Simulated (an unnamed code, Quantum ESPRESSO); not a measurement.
## PmS (Fm-3m): what goes wrong in a phonon run

What do faulty inputs do to a phonon run on PmS (Fm-3m)?

Program: Quantum ESPRESSO 7.5. Level of theory: DFT PBE, scalar-relativistic, plane waves, PseudoDojo norm-conserving, 4f in core pseudopotentials. Results are calculated unless marked as measured.

**1. The starting structure**

The structure is cubic, space group Fm-3m (No. 225). Conventional cell: a = 5.696 Å, b = 5.696 Å, c = 5.696 Å, α = 90.00°, β = 90.00°, γ = 90.00°. Nearest to Pm lie 6 S at 2.85 Å. Nearest to S lie 6 Pm at 2.85 Å. Farther neighbours and most contacts between anions are not listed.

As a file:

```cif
data_structure
_symmetry_space_group_name_H-M 'P 1'
_symmetry_Int_Tables_number 1
_cell_length_a 4.0277
_cell_length_b 4.0277
_cell_length_c 4.0277
_cell_angle_alpha 60.000
_cell_angle_beta 60.000
_cell_angle_gamma 60.000
_cell_volume 46.20
loop_
_atom_site_label
_atom_site_type_symbol
_atom_site_fract_x
_atom_site_fract_y
_atom_site_fract_z
_atom_site_occupancy
Pm1 Pm 0.00000 0.00000 0.00000 1
S2 S 0.50000 0.50000 0.50000 1
```

**2. Self-consistent run for the response**

Perturbation theory inherits every error of the wavefunctions, so the threshold is set near the limit of the arithmetic. Occupations are smeared.

scf.in reads:

```
&CONTROL
  calculation = 'scf'
  prefix      = 'x'
  outdir      = './tmp'
  pseudo_dir  = './pseudo'
  tprnfor     = .true.
  tstress     = .true.
/
&SYSTEM
  ibrav       = 0
  nat         = 2
  ntyp        = 2
  ecutwfc     = 44.0
  occupations = 'smearing'
  smearing    = 'mv'
  degauss     = 0.02
/
&ELECTRONS
  conv_thr         = 1.0d-12
  mixing_beta      = 0.7
  electron_maxstep = 100
/
ATOMIC_SPECIES
 Pm    144.9128  Pm.upf
 S      32.0600  S.upf
CELL_PARAMETERS angstrom
    -2.848040510    0.000000000    2.848040510
     0.000000000    2.848040510    2.848040510
    -2.848040510    2.848040510    0.000000000
ATOMIC_POSITIONS crystal
 Pm     0.000000000   0.000000000   0.000000000
 S      0.500000000   0.500000000   0.500000000
K_POINTS automatic
 12 12 12 0 0 0
```

Command:

```bash
$ OMP_NUM_THREADS=1 mpirun -n 4 pw.x -nk 4 -in scf.in > scf.out
```

Output:

```text
[banners, grids, parts of the stress and lines that vanish by symmetry left out]
Program PWSCF v.7.5
     Message from routine setup:
     using ibrav=0 with symmetry is DISCOURAGED, use correct ibrav instead
[...]
kinetic-energy cutoff     =      44.0000  Ry
     charge density cutoff     =     176.0000  Ry
     scf convergence threshold =      1.0E-12
[...]
Exchange-correlation= PBE
                           (   1   4   3   4   0   0   0)
[...]
48 Sym. Ops., with inversion, found
[...]
number of k points=    72  Marzari-Vanderbilt smearing, width (Ry)=  0.0200
[...]
End of self-consistent calculation
[...]
the Fermi energy is    12.1670 ev
!    total energy              =    -100.40152039 Ry
[...]
convergence has been achieved in  12 iterations
[...]
atom    1 type  1   force =     0.00000000    0.00000000   -0.00000000
     atom    2 type  2   force =     0.00000000    0.00000000   -0.00000000
     Total force =     0.000000     Total SCF correction =     0.000000
[...]
total   stress  (Ry/bohr**3)                   (kbar)     P=       -0.51
[...]
XML data file, charge density, pseudopotentials, collected wavefunctions

   JOB DONE.
```

It took 8.8 s on 4 MPI ranks of Arm Neoverse V2, shared host; 35 s of CPU time.

This step gave:

```yaml
volume_per_atom: 23.10 Å³
pressure: -0.05100 GPa
gap_on_the_k_mesh: 0 eV
```

The cell stands at -0.051 GPa, close enough for phonons.

**3. Linear response at Γ**

At q = 0 one unit cell holds all displacements; symmetry groups them into irreducible representations that are solved one by one. With smeared occupations no response to a homogeneous field can be asked.

ph.in reads:

```
phonons
&INPUTPH
  prefix       = 'x'
  outdir       = './tmp'
  fildyn       = 'g.dyn'
  tr2_ph       = 1.0d-18
  alpha_mix(1) = 0.4
  nmix_ph      = 8
/
0.000000000 0.000000000 0.000000000
```

Command:

```bash
$ OMP_NUM_THREADS=1 mpirun -n 4 ph.x -nk 4 -in ph.in > ph.out
```

Output:

```text
[banners, grids, parts of the stress and lines that vanish by symmetry left out]
[banner, memory and clock lines left out]
Program PHONON v.7.5

     ./tmp/x.save/

     IMPORTANT: XC functional enforced from input :
     Exchange-correlation= PBE
                           (   1   4   3   4   0   0   0)
     Any further DFT definition will be discarded
     Please, verify this is what you really want

     G-vector sticks info

     Reading collected, re-writing distributed wavefunctions in ./tmp/

     Number and degeneracy of irreps per q-point
       N         xq(1)         xq(2)         xq(3)   N irreps
       1   0.000000000   0.000000000   0.000000000       2
        3   3

     Calculation of q =    0.0000000   0.0000000   0.0000000

Possibly too few bands at point    1   0.00000   0.00000   0.00000

     phonons

     bravais-lattice index     =            0
     lattice parameter (alat)  =       7.6113  a.u.
     unit-cell volume          =     311.7921 (a.u.)^3
     number of atoms/cell      =            2
     number of atomic types    =            2
     kinetic-energy cut-off    =      44.0000  Ry
     charge density cut-off    =     176.0000  Ry
     convergence threshold     =      1.0E-18
     beta                      =       0.4000
     number of iterations used =            8
     Exchange-correlation= PBE
                           (   1   4   3   4   0   0   0)

     celldm(1)=    7.61132  celldm(2)=    0.00000  celldm(3)=    0.00000
     celldm(4)=    0.00000  celldm(5)=    0.00000  celldm(6)=    0.00000

     crystal axes: (cart. coord. in units of alat)
               a(1) = ( -0.7071  0.0000  0.7071 )
               a(2) = (  0.0000  0.7071  0.7071 )
               a(3) = ( -0.7071  0.7071  0.0000 )

     reciprocal axes: (cart. coord. in units 2 pi/alat)
               b(1) = ( -0.7071 -0.7071  0.7071 )
               b(2) = (  0.7071  0.7071  0.7071 )
               b(3) = ( -0.7071  0.7071 -0.7071 )

     Atoms inside the unit cell:

     Cartesian axes

     site n.  atom      mass           positions (alat units)
        1  Pm    144.9128   tau(    1) = (    0.00000    0.00000    0.00000  )
        2  S      32.0600   tau(    2) = (   -0.70711    0.70711    0.70711  )

     Computing dynamical matrix for
                    q = (   0.0000000   0.0000000   0.0000000 )

     49 Sym.Ops. (with q -> -q+G )

     G cutoff =  258.2694  (  12339 G-vectors)     FFT grid: ( 36, 36, 36)

     number of k points=    72  Marzari-Vanderbilt smearing, width (Ry)=  0.0200
                       cart. coord. in units 2pi/alat
        k(    1) = (   0.0000000   0.0000000   0.0000000), wk =   0.0011574
        k(    2) = (  -0.0589256   0.0589256  -0.0589256), wk =   0.0092593
        k(    3) = (  -0.1178511   0.1178511  -0.1178511), wk =   0.0092593
        [... further k-points left out ...]

     PseudoPot. # 1 for Pm read from file:
     ./pseudo/Pm.upf
     Pseudo is Norm-conserving + core correction, Zval = 11.0
     Using radial grid of 1734 points,  7 beta functions with:
                l(1) =   0
                l(2) =   0
                l(3) =   1
                l(4) =   1
                l(5) =   2
                l(6) =   2
                l(7) =   3

     PseudoPot. # 2 for S  read from file:
     ./pseudo/S.upf
     Pseudo is Norm-conserving + core correction, Zval =  6.0
     Using radial grid of 1148 points,  6 beta functions with:
                l(1) =   0
                l(2) =   0
                l(3) =   1
                l(4) =   1
                l(5) =   2
                l(6) =   2

     Mode symmetry, O_h (m-3m)  point group:

     Atomic displacements:
     There are    2 irreducible representations

     Representation     1      3 modes -  To be done

     Representation     2      3 modes -  To be done

     Alpha used in Ewald sum =   1.7000

     Representation #   1 modes #   1   2   3

     Self-consistent Calculation
      thresh= 1.000E-02 alpha_mix =  0.400 |ddv_scf|^2 =  2.629E-07
      thresh= 5.127E-05 alpha_mix =  0.400 |ddv_scf|^2 =  1.320E-08
      thresh= 1.149E-05 alpha_mix =  0.400 |ddv_scf|^2 =  7.907E-10
      thresh= 2.812E-06 alpha_mix =  0.400 |ddv_scf|^2 =  1.528E-11
      thresh= 3.909E-07 alpha_mix =  0.400 |ddv_scf|^2 =  4.009E-13
      thresh= 6.332E-08 alpha_mix =  0.400 |ddv_scf|^2 =  6.812E-14
      thresh= 2.610E-08 alpha_mix =  0.400 |ddv_scf|^2 =  4.839E-16
      thresh= 2.200E-09 alpha_mix =  0.400 |ddv_scf|^2 =  1.904E-18
      thresh= 1.380E-10 alpha_mix =  0.400 |ddv_scf|^2 =  4.338E-19

     End of self-consistent calculation

     Convergence has been achieved

     Representation #   2 modes #   4   5   6

     Self-consistent Calculation
      thresh= 1.000E-02 alpha_mix =  0.400 |ddv_scf|^2 =  7.219E-07
      thresh= 8.497E-05 alpha_mix =  0.400 |ddv_scf|^2 =  4.796E-08
      thresh= 2.190E-05 alpha_mix =  0.400 |ddv_scf|^2 =  1.927E-09
      thresh= 4.390E-06 alpha_mix =  0.400 |ddv_scf|^2 =  9.445E-11
      thresh= 9.718E-07 alpha_mix =  0.400 |ddv_scf|^2 =  1.145E-12
      thresh= 1.070E-07 alpha_mix =  0.400 |ddv_scf|^2 =  1.832E-13
      thresh= 4.280E-08 alpha_mix =  0.400 |ddv_scf|^2 =  1.606E-15
      thresh= 4.008E-09 alpha_mix =  0.400 |ddv_scf|^2 =  4.591E-18
      thresh= 2.143E-10 alpha_mix =  0.400 |ddv_scf|^2 =  9.919E-19

     End of self-consistent calculation

     Convergence has been achieved

     Number of q in the star =    1
     List of q in the star:
          1   0.000000000   0.000000000   0.000000000

     Diagonalizing the dynamical matrix

     q = (    0.000000000   0.000000000   0.000000000 )

 **************************************************************************
     freq (    1) =      -0.007930 [THz] =      -0.264512 [cm-1]
     freq (    2) =      -0.007930 [THz] =      -0.264512 [cm-1]
     freq (    3) =      -0.007930 [THz] =      -0.264512 [cm-1]
     freq (    4) =       7.802705 [THz] =     260.270236 [cm-1]
     freq (    5) =       7.802705 [THz] =     260.270236 [cm-1]
     freq (    6) =       7.802705 [THz] =     260.270236 [cm-1]
 **************************************************************************

     Mode symmetry, O_h (m-3m)  point group:

     freq (   1-   3) =         -0.3  [cm-1]   --> T_1u G_15  G_4- I
     freq (   4-   6) =        260.3  [cm-1]   --> T_1u G_15  G_4- I
```

Elapsed: 84 s, on 4 MPI ranks; 5.6 min of CPU time.

This step gave:

- largest acoustic frequency at the zone centre before the sum rule: -0.26 cm⁻¹
- highest optical zone-centre mode (no LO-TO term): 260.3 cm⁻¹
- lowest optical zone-centre mode: 260.3 cm⁻¹

The acoustic modes at Γ come out as far as 0.3 cm⁻¹ from zero, where they should vanish, a small numerical error.

**4. Ground state: an atom off its rest**

A fault is put into the input on purpose.

Edit scf.in of step 2 so:

```diff
@@ -18,5 +18,5 @@
 &ELECTRONS
-  conv_thr         = 1.0d-12
+  conv_thr         = 1.0d-10
   mixing_beta      = 0.7
-  electron_maxstep = 100
+  electron_maxstep = 60
 /
@@ -30,3 +30,3 @@
 ATOMIC_POSITIONS crystal
- Pm     0.000000000   0.000000000   0.000000000
+ Pm    -0.035111860   0.035111860  -0.017555930
  S      0.500000000   0.500000000   0.500000000
```

Command:

```bash
$ OMP_NUM_THREADS=1 mpirun -n 4 pw.x -nk 4 -in scf.in > scf.out
```

Output:

```text
[banners, grids, parts of the stress and lines that vanish by symmetry left out]
[banner, memory and clock lines left out]
Program PWSCF v.7.5

[...]
kinetic-energy cutoff     =      44.0000  Ry
     charge density cutoff     =     176.0000  Ry
     scf convergence threshold =      1.0E-10
[...]
Exchange-correlation= PBE
                           (   1   4   3   4   0   0   0)
[...]
2 Sym. Ops. (no inversion) found
[...]
number of k points=   476  Marzari-Vanderbilt smearing, width (Ry)=  0.0200
[...]
c_bands:  1 eigenvalues not converged
[...]
End of self-consistent calculation
[...]
the Fermi energy is    12.1482 ev
!    total energy              =    -100.39541052 Ry
[...]
convergence has been achieved in   9 iterations
[...]
atom    1 type  1   force =    -0.03970171   -0.01238215   -0.00000000
     atom    2 type  2   force =     0.03970171    0.01238215    0.00000000
     Total force =     0.058814     Total SCF correction =     0.000004
[...]
total   stress  (Ry/bohr**3)                   (kbar)     P=        8.82
[...]
XML data file, charge density, pseudopotentials, collected wavefunctions
```

Elapsed: 43 s, on 4 MPI ranks.

The program raised no error, yet the settings are not those of a careful run.

The fault: an atom off its rest; the pressure is 0.882 GPa against -0.05100 GPa in the sound run.

Away from a minimum forces act and symmetry drops; the atoms have to be relaxed first.

**5. Linear response at Γ: an atom off its rest**

The response is run on the faulty ground state of the step before.

It starts from a fresh copy of the ground state of step 4.

ph.in reads:

```
phonons
&INPUTPH
  prefix       = 'x'
  outdir       = './tmp'
  fildyn       = 'b.dyn'
  tr2_ph       = 1.0d-18
  alpha_mix(1) = 0.4
  nmix_ph      = 8
  niter_ph     = 50
/
0.000000000 0.000000000 0.000000000
```

Command:

```bash
$ OMP_NUM_THREADS=1 mpirun -n 4 ph.x -nk 4 -in ph.in > ph.out
```

Output:

```text
[banners, grids, parts of the stress and lines that vanish by symmetry left out]
[banner, memory and clock lines left out]
Program PHONON v.7.5

[...]
Exchange-correlation= PBE
                           (   1   4   3   4   0   0   0)
[...]
kinetic-energy cut-off    =      44.0000  Ry
     charge density cut-off    =     176.0000  Ry
     convergence threshold     =      1.0E-18
[...]
Exchange-correlation= PBE
                           (   1   4   3   4   0   0   0)
[...]
q = (   0.0000000   0.0000000   0.0000000 )
      3 Sym.Ops. (with q -> -q+G )
     G cutoff =  258.2694  (  12339 G-vectors)     FFT grid: ( 36, 36, 36)
     number of k points=   476  Marzari-Vanderbilt smearing, width (Ry)=  0.0200
[...]
Mode symmetry, C_s (m)     point group:
[...]
Representation #   1 mode #   1
[...]
End of self-consistent calculation
     Convergence has been achieved
     Representation #   2 mode #   2
[...]
End of self-consistent calculation
     Convergence has been achieved
     Representation #   3 mode #   3
[...]
Pert. #  1: Fermi energy shift (Ry) =    -5.1065E-03     7.7548E-26

      thresh= 8.477E-06 alpha_mix =  0.400 |ddv_scf|^2 =  1.505E-10
```

Wall time 4 min (4 MPI ranks).

The run was cut off at its time limit.

The fault: an atom off its rest.

Away from a minimum forces act and symmetry drops; the atoms have to be relaxed first.

**6. Linear response at Γ: a field response of a metal**

A fault is put into the input on purpose.

It starts from a fresh copy of the ground state of step 2.

Edit ph.in of step 5 so:

```diff
@@ -6,5 +6,5 @@
   tr2_ph       = 1.0d-18
+  epsil        = .true.
   alpha_mix(1) = 0.4
   nmix_ph      = 8
-  niter_ph     = 50
 /
```

Output:

```text
[banner, memory and clock lines left out]
Program PHONON v.7.5

     ./tmp/x.save/

     IMPORTANT: XC functional enforced from input :
     Exchange-correlation= PBE
                           (   1   4   3   4   0   0   0)
     Any further DFT definition will be discarded
     Please, verify this is what you really want

     G-vector sticks info

     Reading collected, re-writing distributed wavefunctions in ./tmp/

 %%%%%%%%%%%%%%%%%%%%%%%%%%%%%%%%%%%%%%%%%%%%%%%%%%%%%%%%%%%%%%%%%%%%%%%%%%%%%%
     Error in routine phq_readin (1):
     no elec. field with metals
 %%%%%%%%%%%%%%%%%%%%%%%%%%%%%%%%%%%%%%%%%%%%%%%%%%%%%%%%%%%%%%%%%%%%%%%%%%%%%%

     stopping ...
[abort message of the MPI launcher left out]
[abort message of the MPI launcher left out]
```

Elapsed: 0.71 s, on 4 MPI ranks.

The program refused the input: “Error in routine phq_readin (1): no elec. field with metals”.

The fault: a field response of a metal.

A metal screens a static field, so ε∞ and Born charges aren't defined; the key has to go.

**7. What came out**

| Property | Result |
| --- | --- |
| An atom off its rest (pw.x) | ran to the end; the pressure is 0.882 GPa against -0.05100 GPa in the sound run |
| An atom off its rest (ph.x) | cut off at the time limit |
| A field response of a metal (ph.x) | refused: Error in routine phq_readin (1): no elec. field with metals |

What this shows: An error message ends the chain for a field response of a metal. With an atom off its rest the run met its time limit without a result.

[Host names and launcher messages were left out of these logs when they were recorded.]

[Logs are printed without paths, hosts, clocks, repeated set-up lines and the standing remarks that a program may print on its own settings, such as how far it seeks lower states.]

[Hosts, paths, dates, database ids (printed as entryN), source tags and the programs' standing remarks are cut or masked in the printed files.]
